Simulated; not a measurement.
# Si_Li in LiF (Fm-3m), charge −1, part 2 of 2

One charge state (−1) of a substitutional impurity in LiF (Fm-3m), run in a cell of 54 host atoms with 1 Li taken out and 1 Si put in.

Plane-wave PAW DFT, PBEsol; relaxation and single points of a defect supercell at fixed charge in a uniform background.

So far. Step 2 (Geometry, PBEsol): Among the bonds that opened: F28–Si51 2.00 to 2.75 Å; F32–Si51 2.00 to 2.75 Å; F44–Si51 2.00 to 2.75 Å.

**3. Single point on the relaxed structure**

Level of this step: plane-wave PAW DFT, PBEsol; single point of a charged defect supercell on the structure relaxed with PBEsol; PAW set soft_1.

Defect states can disperse in a cell of this size, so the energy is taken again at a 2×2×2 shifted mesh, on the relaxed structure. This run also reports how far each state near the gap is spread.

The sampling is now a 2×2×2 shifted mesh.

File qm1.point/input.yaml:

```yaml
crystal:
  checkpoint: "../qm1.relax.run"
  host: checkpoint
total_charge: -1
basis:
  ecutwfc: 420
  xc_grid: 2
hamiltonian:
  xc: pbesol
  pseudopotentials: { kind: paw, paw: { folder: soft_1 }, xc_functional: pbe }
kpoints:
  mp_grid: { grid: [2, 2, 2], shift: [0.5, 0.5, 0.5] }
scf:
  occupations: { method: fermi_dirac, width: 0.01 }
  max_iter: 100
output:
  forces: true
  eigenvalues: true
  charged_corrections:
    epsilon: 2.09
    static_epsilon: 9.46
    defect_position: [0.666667, 0.666667, 0.333333]
  eigenstates: { localisation: true }
  populations: true
  band_densities: [{ bands: [v1, v1] }, { bands: [c1, c1] }]
  write_density: true
  write_potential: true
  volumetric_format: npy
checkpoint:
  read: "../qm1.relax.run"
  write: "../qm1.point.run"
  compress: false
  write_wavefunctions: false
  write_every: 100000
```

Command:

```sh
> dft run input.yaml --threads 4 --pin off --max-ram 7536MiB --backend cpu --events-out ev --progress --plain --runs-dir out
```

Numbers of over 12 decimals in the logs are rounded to 6 here.

Log:

```text
[...]
crystal.checkpoint: the structure is that of <dir>, a `relax` run, at its step 15: its result, under pbesol at a charge of -1 e; 54 atoms read, 0 with a starting moment; crystal.structure_sha256 for this input is
[...]
Crystal: 54 atoms, lattice volume = 434.138 Å³
Basis set: ecut = 420 eV, 8441 PW (Γ), exchange–correlation on 120×120×120 points (8 copies of the dense FFT grid, shifted against one another)
Bands: 190, of which v1, the nominal top of the filled ones, is band 136 counted from 1 (135 counted from 0)
Symmetry: 1 space group operations
[...]
k-points: 4 of 8 (time reversal used)
[...]
SCF iter   6: F=-27579.342879 eV  HF=-27579.342879 eV  |F-HF|=2.49e-9  |Δ(HF+E_count)|=   1.45e-7  Δρ=2.71e-6  dr2=2.27e-8  ethr=3.68e-11  ⟨swp⟩=13.5  Hψ=5141  notcnv=0
SCF 1 converged in 6 iterations: F = -27579.342879 eV  dr2 = 2.27e-8
[...]
SCF converged after 6 iterations
Free energy (F): -27579.342879 eV
[...]
Internal energy: -27579.342879 eV  (E = F + TS)
E sigma→0 (E₀):  -27579.342879 eV
Fermi energy:    8.582921 eV
[...]
--- Forces (eV/Å), atoms counted from 1 ---
  atom   1  Li    -0.00308657    -0.00463035    -0.00988621
  atom   2  F      0.00018928    -0.00256005    -0.00173793
  [... 25 atoms left out ...]
  atom  28  F     -0.00989229    -0.01382790     0.00454328
  [... 3 atoms left out ...]
  atom  32  F     -0.00342352     0.00900612    -0.01193432
  atom  33  Li    -0.00276554    -0.00471307    -0.00533676
  atom  34  F      0.02307662    -0.00193228    -0.00179649
  [... 9 atoms left out ...]
  atom  44  F      0.00274749    -0.00147863    -0.00936318
  atom  45  Li    -0.00559239     0.00190031    -0.00673746
  atom  46  F     -0.01077773     0.02367126    -0.00980987
  [... 2 atoms left out ...]
  atom  49  Li    -0.00448561    -0.00606502    -0.00041448
  atom  50  F     -0.00702389    -0.00761704     0.02379326
  atom  51  Si     0.03924785     0.02761384     0.03703021
  [... 3 atoms left out ...]
  max |Σ_I F_I| component: 3.96e-5 eV/Å
--- Charged-cell corrections in eV (Makov–Payne, q = -1.000 e, ε = 2.090 of the electrons, 9.460 with the ions) ---
[...]
E_corr1          = +1.314032  (monopole, q²α_M/2εL)
  F Makov-Payne    = n/a  (the rows are of the electrons' constant alone; dft place-levels tells what screens the charge)
[...]
--- Band table (eV) ---
[...]
[... further k-points left out ...]
--- Löwdin populations: 54 sites ---
  site symbol       q [e]
     0     Li      2.2246
     1      F      7.7226
  [... 25 atoms left out ...]
    27      F      7.7201
  [... 3 atoms left out ...]
    31      F      7.7199
    32     Li      2.2351
    33      F      7.6145
  [... 9 atoms left out ...]
    43      F      7.7204
    44     Li      2.2353
    45      F      7.6144
  [... 2 atoms left out ...]
    48     Li      2.2351
    49      F      7.6146
    50     Si      4.1712
  [... 3 atoms left out ...]
  spilling = 0.006198 (of n_electrons = 272.000000)
--- Band densities, each state counted as filled ---
  window                                       electrons  max residual (eV)  cut levels
  bands: [v1, v1]                               2.000000             1.3e-9           0
  bands: [c1, c1]                               2.000000             7.3e-5           0
```

Wall time 24 s (4 threads of Intel Xeon Platinum 8375C at 2.90GHz (Ice Lake), shared host); peak memory 1.8 GiB; 80 s of CPU time.

Reading the cycles: dr2 is the Hartree energy of the density residual (eV), the measure of convergence; HF is the Harris–Foulkes estimate of the energy, which meets the free energy F at convergence.

Under PBEsol at a 2×2×2 shifted mesh the largest force component on this structure is 0.04 eV/Å.

States next to the filling edge at the first k-point, on the run's own zero (eigenstates.tsv). The participation number counts the atoms that a state is spread over, of 54; bands count from 0.

```
spin  band  energy (eV)  occupation  participation  largest share on  share
both   130        1.237        2.00           14.1               F52   0.17
both   131        1.238        2.00           18.6               F52   0.11
both   132        1.327        2.00           12.5               F32   0.17
both   133        1.329        2.00           12.6               F28   0.15
both   134        4.449        2.00            4.5              Si51   0.42
both   135        7.844        2.00            4.4              Si51   0.45
both   136        9.366        0.00            5.3              Si51   0.40
both   137        9.377        0.00            5.3              Si51   0.40
both   138       10.788        0.00           44.7                F6   0.04
both   139       11.715        0.00           41.6                F8   0.04
both   140       11.881        0.00           44.9               F26   0.04
```

Under PBEsol at the first k-point of a 2×2×2 shifted mesh, the highest filled state is spread over 4 of 54 atoms, and the lowest empty one, 1.52 eV above it, is spread over 5 of 54 atoms.

Valence electrons by atom (Löwdin), nearest atoms first, with the excess over far atoms of the same element, which can also hold differences between inequivalent host sites (the log counts sites from 0):

```
atom  distance from the centre (Å)  electrons  excess
Si51                          0.64      4.171       -
 F50                          2.25      7.615  -0.108
 F34                          2.26      7.615  -0.108
 F46                          2.27      7.614  -0.108
 F32                          2.33      7.720  -0.003
 F44                          2.34      7.720  -0.002
 F28                          2.35      7.720  -0.003
Li49                          2.60      2.235   0.012
```

Smooth density of the highest filled band in the ac plane at fractional y = 0.667, through the centre, with atoms of Li and Si within 0.45 Å of it.

Values in Å⁻³, 13 rows by 16 columns, each cell a mean:
```
0.00 0.00 0.00 0.00 0.00 0.00 0.00 0.00 0.00 0.00 0.00 0.00 0.00 0.00 0.00 0.00
0.00 0.00 0.00 0.00 0.00 0.00 0.00 0.00 0.00 0.00 0.00 0.00 0.00 0.00 0.00 0.00
0.00 0.00 0.00 0.00 0.00 0.00 0.00 0.00 0.00 0.00 0.00 0.00 0.00 0.00 0.00 0.00
0.00 0.00 0.00 0.00 0.00 0.00 0.00 0.00 0.00 0.00 0.01 0.01 0.00 0.00 0.00 0.00
0.00 0.00 0.00 0.00 0.00 0.00 0.00 0.00 0.00 0.01 0.01 0.01 0.00 0.00 0.00 0.00
0.00 0.00 0.00 0.00 0.00 0.00 0.00 0.00 0.00 0.01 0.05 0.07 0.05 0.02 0.00 0.00
0.00 0.00 0.00 0.00 0.00 0.00 0.00 0.01 0.03 0.02 0.04 0.14 0.15 0.07 0.02 0.00
0.00 0.00 0.00 0.00 0.00 0.00 0.00 0.02 0.06 0.14 0.09 0.07 0.17 0.14 0.06 0.01
0.01 0.01 0.00 0.00 0.00 0.00 0.00 0.01 0.05 0.15 0.24 0.13 0.05 0.07 0.06 0.02
0.00 0.00 0.00 0.00 0.00 0.00 0.00 0.00 0.02 0.06 0.14 0.18 0.09 0.01 0.01 0.01
0.00 0.00 0.00 0.00 0.00 0.00 0.00 0.00 0.00 0.01 0.03 0.05 0.05 0.02 0.00 0.00
0.00 0.00 0.00 0.00 0.00 0.00 0.00 0.00 0.00 0.00 0.01 0.01 0.01 0.01 0.00 0.00
0.00 0.00 0.00 0.00 0.00 0.00 0.00 0.00 0.00 0.00 0.00 0.00 0.00 0.00 0.00 0.00
```
Columns run along a (8.5 Å), rows up along c (8.5 Å). Atoms in or near the plane, at fractional coordinates: Li at (0.00, 0.00), Li at (0.01, 0.35), Li at (0.00, 0.67), Li at (0.33, 0.00), Li at (0.36, 0.34), Li at (0.33, 0.67), Li at (0.67, 0.03), Si at (0.70, 0.37), Li at (0.68, 0.68).

Smooth density of the lowest empty band in the ac plane at fractional y = 0.667, through the centre, with atoms of Li and Si within 0.45 Å of it.

Ten steps, logarithmic in the rise over the least value, from '_' (0.00 Å⁻³) to '@' (0.19 Å⁻³), each cell a mean:
```
..______________________________________________
________________________________________________
________________________________________________
________________________________________________
________________________________________________
______________________......__....______________
______________..__....::::--::::==::____________
______________......::--======--==--____________
__________________..--==++******++--..__________
__________________..--==**######**++--::..______
__________________::--++**##%%%%%%**++--::..____
__________________..--==**%%@@@@@@##**==--::..__
__________________..::==**##@@@@@@%%**++==--::__
..________________..::--++**%%@@%%####**++==--..
--::________________..::--++********######**==::
----..________________..::------==**%%%%%%##**==
--..____________________....::::==**%%@@%%##**++
==::________________________..::==**##%%%%##**++
==::..______________________..::--++**######**++
--::..________________________..::==++++**++++==
::::..________________________..::::--========--
::....__________________________....::::------::
....________________________________............
..______________________________________________
```
Columns run along a (8.5 Å), rows up along c (8.5 Å). Atoms in or near the plane, at fractional coordinates: Li at (0.00, 0.00), Li at (0.01, 0.35), Li at (0.00, 0.67), Li at (0.33, 0.00), Li at (0.36, 0.34), Li at (0.33, 0.67), Li at (0.67, 0.03), Si at (0.70, 0.37), Li at (0.68, 0.68).

Valence density in the ac plane at fractional y = 0.667, through the centre, with atoms of Li and Si within 0.45 Å of it. It is the smooth field of the valence electrons, not physical close to the nuclei.

Ten steps, logarithmic in the rise over the least value, from '_' (0.1 e/Å³) to '@' (7.2 e/Å³), each cell a mean:
```
@@##::__..__..**@@##::________::****::__..__::##
++++::__......::====..__....______..____......::
__..____......__________......__________......__
________......______..____....__________......__
____....__________......____________....________
..__....____::::____....____..==--......____..--
##--______..++%%**..________::##%%**....____==%%
@@##..______**@@@@++________..##@@%%--______==%%
@@##--______::##@@**..________--####==______..**
--==..__........==--..________....::..________..
________......__________........::::..__________
__________......________....::::----::..________
__......________________..::----------::..______
--......______::::______..::----::--==--::....==
%%**..______..**%%++____..::----::::------::--##
@@%%==________**@@@@==____..--==----::----::::##
####==________--##%%++____..::--==------::....--
..--..__....____::==--______..::------::::..____
________......________________..::::::::....____
__________....______....__________..........____
____....__________........______________________
____......__..::..__......__--**++..________....
++::__..____==##**::__..____==%%@@**________==**
@@**..______++@@@@**..______::%%@@%%::______==@@
```
Columns run along a (8.5 Å), rows up along c (8.5 Å). Atoms in or near the plane, at fractional coordinates: Li at (0.00, 0.00), Li at (0.01, 0.35), Li at (0.00, 0.67), Li at (0.33, 0.00), Li at (0.36, 0.34), Li at (0.33, 0.67), Li at (0.67, 0.03), Si at (0.70, 0.37), Li at (0.68, 0.68).

From the caveats of place-levels on the PBEsol run of this state at a 2×2×2 shifted mesh, each cut to its opening words:

- charge −1: its alignment with the host at atomic sites is doubtful: the cell is too small to show whether the defect's potential has decayed: take a larger one

**4. What came out**

```json
{
  "charge": "−1",
  "total moment": "none, the run has no spin polarisation",
  "energy gained in the first finished relaxation of this state as set up": "5.60 eV, from the randomly displaced start",
  "largest displacement from the ideal sites": "0.64 Å",
  "neighbours of Si51": "F 2.06, F 2.06, F 2.06, Li 2.51, Li 2.51, Li 2.52 Å",
  "correction by place-levels, image charge and alignment (PBEsol)": "0.04 eV",
  "move of Si51 off its site": "0.64 Å",
  "highest filled state at the first k-point": "spread over 4 of 54 atoms",
  "lowest empty state at the first k-point": "1.52 eV above it, spread over 5 of 54 atoms"
}
```

At charge −1 the cell relaxes by 5.60 eV from its start (a figure that depends in part on that start) in its first finished relaxation; after the last one (PBEsol) atoms stand up to 0.64 Å from the ideal sites; at the first k-point the highest filled state is spread over 4 of 54 atoms and the lowest empty one lies 1.52 eV above it. place-levels (PBEsol) holds charge −1 at 0 μB, and puts (0/−1) at 7.17 eV above the valence top, with a gap of 9.06 eV. The energy fell by 5.597 eV from the randomly displaced start; against the sites as typed, Si51 ends farthest off, by 0.64 Å, once the mean shift is taken out. Si51 ends 0.64 Å from where it was put, so the defect's name tells the start alone. Against a neutral run at the same places, place-levels reads the difference in charge as narrow (0.84 Å where it is widest against the cell, wide from 1.20 Å); the carrier so read can be that of either run. What this leaves open: the images are only 8.5 Å apart; PBEsol makes the gap too small and tends to spread out bound carriers.

[Logs are printed without paths, hosts, clocks, repeated set-up lines and the standing remarks that a program may print on its own settings, such as how far it seeks lower states.]

[Hosts, paths, dates, database ids (printed as entryN), source tags and the programs' standing remarks are cut or masked in the printed files.]

[A defect's name tells the site on which it was built; relaxed atoms can leave that site.]

[For some hosts the program warned that the k-mesh of the response run may be too coarse for force constants and the static dielectric constant; such warnings are not shown here.]
